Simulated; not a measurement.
# H_i (8-fold void) (−1) in a 80-atom cell of Al2O3 (R-3c), part 2 of 2

Wanted: the geometry of H_i (8-fold void) at charge −1 in Al2O3 (R-3c), and the states that it brings. We take a cell of 80 host atoms with 1 H put in.

Plane-wave PAW DFT, PBEsol; relaxation and single points of a defect supercell at fixed charge in a uniform background.

So far. Step 3 (Levels and charges at this geometry): Under PBEsol at one point at (¼, ¼, ¼), the highest filled state is spread over 4 of 81 atoms, and the lowest empty one, 3.64 eV above it, is spread over 79 of 81 atoms.

## (3) Levels and charges at this geometry (continued)

Valence density in the ab plane at fractional z = 0.009, through the centre, with atoms of O and Al and H within 0.45 Å of it. It is the smooth field of the valence electrons, not physical close to the nuclei.

Ten steps, logarithmic in the rise over the least value, from '_' (0.0 e/Å³) to '@' (6.1 e/Å³), each cell a mean:
```
____..::----------====--::..______..::--------======--..__
....__....::::::::------::::....__....::::::::::------::..
----::::......::::----::::::------::......::::::::::::::::
==****++--..::--==++++--::::--++**++==::..::----==--::::--
==##%%%%**==::--**%%%%**==----**%%%%##++--::==++##**++----
--**%%@@%%**----++%%@@@@##==--==##@@@@##==--==**@@@@%%++--
--==**%%%%**==--==**@@@@%%++----++##%%##++----++%%@@@@##==
--::--++++++==::::--++####++==::--==++++==--::--++##%%##++
--::..::----::::....::--====--::..::------::::..::==++++++
::::....::::::::::....::------::....::::::::::::....::::--
....::------::------::::--++++==::::::::::--------::..____
__..::--==--------==----==++##++==------------====--::____
____..::------::----------==****==--::----::--======--..__
....__....::::::::::--::::--====--::::::::::::::------::..
------::......::::::::::..::------::........::::::::::::::
==****++--::..::--====--::::--==++==--::....----==--::::--
==##%%%%##==::--++**##**==::--++######++--::==++##**++----
--**%%@@@@**==--++##@@@@##==--==##@@@@##++--==**%%@@%%++--
--==**##%%**==----**@@@@@@**----++##@@%%**==--++%%@@@@%%++
--::--==++++==::::--**%%%%##==----++**##++==::::++##%%##++
--::..::----::::....::==++++==--::::--====--::..::--++++++
::::....::::::::::::....::::::::....::::::::::::......::::
....::------::--==--::..____....::::----::--------::..____
__..::----------======--..______..::----------====--::____
```
Columns run along a (10.3 Å), rows up along b (10.3 Å). Atoms in or near the plane, at fractional coordinates: O at (0.37, 0.22), O at (0.12, 0.28), O at (0.36, 0.74), O at (0.12, 0.78), O at (0.87, 0.22), O at (0.64, 0.26), Al at (0.56, 0.56), O at (0.87, 0.72), O at (0.62, 0.78), H at (0.50, 0.50).

## (4) A variation

The first relaxation is repeated from another random start, with a change in its input.

qm1.try1/input.yaml

```yaml
crystal:
  lattice:
    - [4.77386743, 2.75619364, 8.67653806]
    - [-4.77386743, 2.75619364, 8.67653806]
    - [0.0, -5.51238729, 8.67653806]
  atoms:
    - { symbol: Al, position: [0.32396044, 0.32396044, 0.32396044] }
    - { symbol: Al, position: [0.42603956, 0.42603956, 0.42603956] }
[... 7 atom lines left out ...]
    - { symbol: O, position: [0.27792988, 0.47207012, 0.125] }
[... 1 atom line left out ...]
    - { symbol: Al, position: [0.42603956, 0.42603956, 0.92603956] }
[... 11 atom lines left out ...]
    - { symbol: Al, position: [0.17603956, 0.67603956, 0.17603956] }
[... 3 atom lines left out ...]
    - { symbol: O, position: [0.375, 0.72207012, 0.02792988] }
[... 7 atom lines left out ...]
    - { symbol: O, position: [0.47207012, 0.625, 0.77792988] }
[... 7 atom lines left out ...]
    - { symbol: Al, position: [0.67603956, 0.17603956, 0.17603956] }
[... 2 atom lines left out ...]
    - { symbol: O, position: [0.52792988, 0.375, 0.22207012] }
[... 11 atom lines left out ...]
    - { symbol: O, position: [0.625, 0.27792988, 0.97207012] }
[... 3 atom lines left out ...]
    - { symbol: Al, position: [0.57396044, 0.57396044, 0.07396044] }
[... 11 atom lines left out ...]
    - { symbol: O, position: [0.72207012, 0.52792988, 0.875] }
[... 5 atom lines left out ...]
    - { symbol: H, position: [0.494839, 0.495925, 0.009237] }
  host:
    repeats: [2, 2, 2]
    atoms:
      - { symbol: Al, position: [0.64792089, 0.64792089, 0.64792089] }
      - { symbol: Al, position: [0.85207911, 0.85207911, 0.85207911] }
      # ... 8 more atoms of the perfect host
total_charge: -1
basis:
  ecutwfc: 420
  xc_grid: 2
hamiltonian:
  xc: pbesol
kpoints:
  mp_grid: { grid: [1, 1, 1], shift: [0.25, 0.25, 0.25] }
scf:
  occupations: { method: fixed }
  max_iter: 60
output:
  forces: true
  charged_corrections:
    epsilon: [3.3, 3.3, 3.26]
    static_epsilon: [9.72, 9.72, 11.81]
    defect_position: [0.494839, 0.495925, 0.009237]
relax:
  f_tol: 0.01
  max_steps: 40
  random_displacement: { amplitude: 0.08, seed: 4158 }
  constraints:
    - { sites: [1, 2, 3, 4, 5, 6, 7, 8, 10, 12, 13, 14, 15, 16, 17, 18, 19, 20, 21, 22, 24, 25, 26, 28, 29, 30, 31, 32, 33, 34, 36, 37, 38, 39, 40, 41, 42, 44, 45, 47, 48, 49, 50, 51, 52, 53, 54, 55, 56, 57, 59, 60, 61, 63, 64, 65, 66, 67, 68, 69, 70, 71, 72, 73, 75, 76, 77, 78, 79], fix: xyz }
```

Run with:

```sh
dft run input.yaml --threads 2 --pin off --max-ram 3768MiB --backend cpu --events-out ev --progress --plain --runs-dir out
```

Run time: 87 s. Hardware: 2 threads of Arm Neoverse V2, shared host; peak memory 1.3 GiB.

The run converged with other settings, drawn as a test and not checked for convergence; the results below rest on the first set.

What was changed: neighbours alone relax (within 2.8 A).

Its energy stands 0.259 eV above that of the sound run.

From the caveats of place-levels on the PBEsol run of this state at one point at (¼, ¼, ¼), each cut to its opening words:

- charge −1: how wide its charge is, is not read beside other atoms or cores, and a band state would take no correction

## (5) Summary of results

| Item | Value |
| --- | --- |
| charge | −1 |
| total moment | none, the run has no spin polarisation |
| energy gained in the first finished relaxation of this state as set up | 6.88 eV, from the start as set up |
| largest displacement from the places given at the start | 0.25 Å |
| neighbours of H81 | Al 1.67, Al 1.67, O 2.13, O 2.13, O 2.13, O 2.13, O 2.13, O 2.13 Å |
| correction by place-levels, image charge and alignment (PBEsol) | 0.15 eV |
| highest filled state at the first k-point | spread over 4 of 81 atoms |
| lowest empty state at the first k-point | 3.64 eV above it, spread over 79 of 81 atoms |

At charge −1 the cell relaxes by 6.88 eV from its start (a figure that depends in part on that start) in its first finished relaxation; after the last one (PBEsol) atoms stand up to 0.25 Å from the places given at the start; at the first k-point the highest filled state is spread over 4 of 81 atoms and the lowest empty one lies 3.64 eV above it. place-levels (PBEsol) holds charge −1 at 0 μB, and puts (0/−1) at 3.73 eV (no change of the lowest state) above the valence top, with a gap of 6.03 eV. The energy fell by 6.878 eV from the randomly displaced start; against the sites as typed, Al12 ends farthest off, by 0.25 Å, once the mean shift is taken out. What this leaves open: one k-point off the zone centre stands for the whole zone; PBEsol makes the gap too small and tends to spread out bound carriers.

[Logs are printed without paths, hosts, clocks, repeated set-up lines and the standing remarks that a program may print on its own settings, such as how far it seeks lower states.]

[Hosts, paths, dates, database ids (printed as entryN), source tags and the programs' standing remarks are cut or masked in the printed files.]

[A defect's name tells the site on which it was built; relaxed atoms can leave that site.]

[For some hosts the program warned that the k-mesh of the response run may be too coarse for force constants and the static dielectric constant; such warnings are not shown here.]
